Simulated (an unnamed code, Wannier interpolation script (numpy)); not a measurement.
# LaTe: intrinsic spin Hall effect

Wanted: a Wannier model of LaTe with spin–orbit coupling and its spin Hall conductivity.

Program: the unnamed code. Level of theory: PBE, plane waves, spinors with spin–orbit coupling; Wannier interpolation. Results are calculated unless marked as measured.

Report form: the programs' logs are mostly left out.

### 1. The structure

It takes space group Fm-3m (No. 225, cubic). Conventional cell: a = 6.436 Å, b = 6.436 Å, c = 6.436 Å, α = 90.00°, β = 90.00°, γ = 90.00°. Nearest to La lie 6 Te at 3.22 Å. Nearest to Te lie 6 La at 3.22 Å. Farther neighbours and most contacts between anions are not listed.

The cell is taken from the Crystallography Open Database. 

### 2. SCF on spinors

Without spin–orbit coupling the spin Hall conductivity of a non-magnetic crystal vanishes, so the run uses two-component states. It also sets the energy scale for the windows of the Wannier step. A path through the zone is solved too, as a test for the model.

File input.yaml:

```yaml
crystal:
  lattice:
    - [0.0, 3.218, 3.218]
    - [3.218, 0.0, 3.218]
    - [3.218, 3.218, 0.0]
  atoms:
    - { symbol: La, position: [0.0, 0.0, 0.0] }
    - { symbol: Te, position: [0.5, 0.5, 0.5] }
kpoints:
  mp_grid: { grid: [6, 6, 6] }
  band_path:
    path:
      - [0.0, 0.0, 0.0]
      - [0.5, 0.0, 0.5]
      - [0.625, 0.25, 0.625]
      - [0.375, 0.375, 0.75]
      - [0.0, 0.0, 0.0]
      - [0.5, 0.5, 0.5]
    npoints: 15
scf:
  occupations: { method: fermi_dirac, width: 0.05 }
  n_extra_bands: 27
  max_iter: 120
hamiltonian:
  xc: pbe
magnetization:
  noncollinear: true
  spin_orbit: true
output:
  write_bands: true
  eigenvalues: true
checkpoint:
  write: ck
```

The run is started by

```
> dft run input.yaml --threads 4 --pin off --max-ram 9216MiB --backend cpu --events-out ev --progress --plain --runs-dir out
```

It took 13 s on 4 threads of Arm Neoverse V1, shared host; peak memory 0.69 GiB.

This step gave:

| Property | Result |
| --- | --- |
| Fermi energy | 11.62 eV |

The run, held to time reversal, converged; its Fermi energy lies at 11.62 eV on this program's zero.

### 3. The Wannier set

Hall sums need up to millions of k-points, far too many to solve directly. Wannier functions carry the Hamiltonian from a coarse mesh to any point. States in the frozen window are kept exactly on the mesh, and the wide outer window gives the s and p orbitals states to project on.

Trial orbitals: La 6s, La 5d, La 4f, Te 5s and Te 5p (34 spinor functions). The windows are counted from the Fermi energy of the run before: outer to 11.4 eV above it, frozen to 1.6 eV.

input.yaml, the sections that differ from step 2:

```yaml
kpoints:
  mp_grid: { grid: [6, 6, 6] }
checkpoint:
  read: ck
output:
  wannier:
    kmesh: [4, 4, 4]
    projections:
      - { species: La, l: s, shell: 6 }
      - { species: La, l: d, shell: 5 }
      - { species: La, l: f, shell: 4 }
      - { species: Te, l: s, shell: 5 }
      - { species: Te, l: p, shell: 5 }
    seedname: w
    disentanglement: { window: [-0.91, 22.98], frozen_window: [-0.91, 13.18] }
# crystal, scf, hamiltonian, magnetization: as in step 2
```

Run time: 14 s. Hardware: 4 threads; peak memory 0.72 GiB.

The run wrote the overlaps, projections and energies for the next step.

### 4. Sums over the zone

Now the model is summed over the zone. Several meshes show the convergence; the finer ones use the symmetry of the state to skip equivalent points.

A script picks the subspace from the projections, lowers the spread by a short descent, and takes spin and orbital operators from the orthonormalised projections. Pairs of states closer than 0.02 eV are damped in the spin and orbital sums (the key broadening serves the optics alone). Meshes are rounded to multiples of the Wannier mesh, and the results are averaged over the point group, which imposes its zeros and equalities. The tops of the windows are set anew from the energies on the Wannier mesh. 

File berry.in:

```
seed = w
model = projections
fermi_energy = 11.61961
temperature = 100
threads = 4
electrons = 9
meshes = 28 28 28  56 56 56  84 84 84
reduce_mesh = true
outer_window = -0.91 21.94
frozen_window = -0.91 13.43
subspace_iterations = 15
spread_steps = 150
start = atomic
broadening = 0.05
bands_file = bands.tsv
path = 0 0 0  0.5 0 0.5  0.625 0.25 0.625  0.375 0.375 0.75  0 0 0  0.5 0.5 0.5
check_window = 1.5
```

The run is started by

```
> python berry.py berry.in
```

Elapsed: 47 s, on 4 threads; peak memory 0.34 GiB; 2.5 min of CPU time.

Counting electrons on the dense mesh moves the Fermi energy by -79 meV from the typed one; the mesh and smearing of the self-consistent run and the miss of the model all enter. All sums of the script use the moved value.

The model follows the run's bands within 1.5 eV of the Fermi energy to 30 meV r.m.s. and 221 meV at worst, inside the 50 and 400 meV that were set as limits.

Wannier model against the run's bands. Electronic bands along the path, in eV, zero at the Fermi level of the self-consistent run; # counts the bands kept:

```tsv
point	#7	#8	#9	#10	#11	#12	#13	#14
Γ	-0.11	-0.11	-0.11	-0.11	-0.01	-0.01	0.59	0.59
0.47 of the way	-0.99	-0.99	0.82	0.82	0.87	0.87	0.99	0.99
X	-1.67	-1.67	1.07	1.07	1.09	1.09	1.33	1.33
0.53 of the way	-1.24	-1.24	1.06	1.06	1.08	1.08	1.30	1.30
U	-0.47	-0.47	1.01	1.01	1.04	1.04	1.25	1.25
0.47 of the way	0.41	0.41	0.55	0.55	1.07	1.07	1.24	1.24
K	-0.47	-0.47	1.01	1.01	1.04	1.04	1.25	1.25
0.47 of the way	0.27	0.27	0.49	0.49	0.97	0.97	1.03	1.03
Γ	-0.11	-0.11	-0.11	-0.11	-0.01	-0.01	0.59	0.59
0.47 of the way	0.02	0.02	0.46	0.46	0.49	0.49	1.14	1.14
L	0.70	0.70	1.01	1.01	1.03	1.03	1.30	1.30
```

The same for DFT:

```tsv
point	#7	#8	#9	#10	#11	#12	#13	#14
Γ	-0.11	-0.11	-0.11	-0.11	-0.01	-0.01	0.59	0.59
X	-1.67	-1.67	1.07	1.07	1.09	1.09	1.33	1.33
U	-0.46	-0.46	0.99	0.99	1.03	1.03	1.25	1.25
K	-0.46	-0.46	0.99	0.99	1.03	1.03	1.25	1.25
Γ	-0.11	-0.11	-0.11	-0.11	-0.01	-0.01	0.59	0.59
L	0.70	0.70	1.01	1.01	1.03	1.03	1.30	1.30
```

On the meshes from coarse to fine the spin Hall component z:xy at 100 K reads -71, -67 and -67 (hbar/e) S/cm. The last step changes it by under 1 %, so at the Fermi energy the sum has settled for this model.

T = 100 K, mesh [84, 84, 84]. Spin Hall conductivity, z:xy = x:yz = y:zx against shift of the Fermi energy, zero at the neutral filling:

```tsv
shift of the Fermi energy (eV)	spin Hall conductivity, z:xy = x:yz = y:zx ((hbar/e) S/cm)
-1.50	14.6
-1.40	7.2
-1.30	1.1
-1.20	-3.4
-1.10	-6.7
-1.00	-9.2
-0.90	-11
-0.80	-12.5
-0.65	-14.6
-0.55	-16.3
-0.45	-18.5
-0.35	-21.3
-0.25	-25.1
-0.15	-31.1
-0.05	-50.2
0.00	-67.2
0.05	-77
0.15	-87.3
0.25	-92.2
0.35	-108
0.45	-132
0.55	-178
0.65	-251
0.80	-392
0.90	-426
1.00	-520
1.10	-737
1.20	-1147
1.30	-1292
1.40	-1090
1.50	374
```

### 5. Summary of results

| Item | Value |
| --- | --- |
| spin Hall conductivity z:xy (spin:current,field) at 100 K | -67 (hbar/e) S/cm |
| Wannier functions | 34, miss along the path 30 meV r.m.s. near the Fermi energy |

What this shows: The spin Hall conductivity z:xy is -67 (hbar/e) S/cm (in doubt, see below). In doubt: the spin Hall value (a trial orbital is missing at some k-point). Only the intrinsic part is computed; wherever there are carriers, scattering adds side-jump and skew parts of either sign.

[Logs and program files are shortened in this print: banners, set-up blocks, solver, clock and traceback lines can be left out without a mark of their own.]

[Logs are printed without paths, hosts, clocks, repeated set-up lines and the standing remarks that a program may print on its own settings, such as how far it seeks lower states.]

[Hosts, paths, dates, database ids (printed as entryN), source tags and the programs' standing remarks are cut or masked in the printed files.]

[Where a cell is said to come from a database of computed structures, the database is the Materials Project.]

[Lattice constants of own cells that a recipe calls measured were typed without a cited source.]
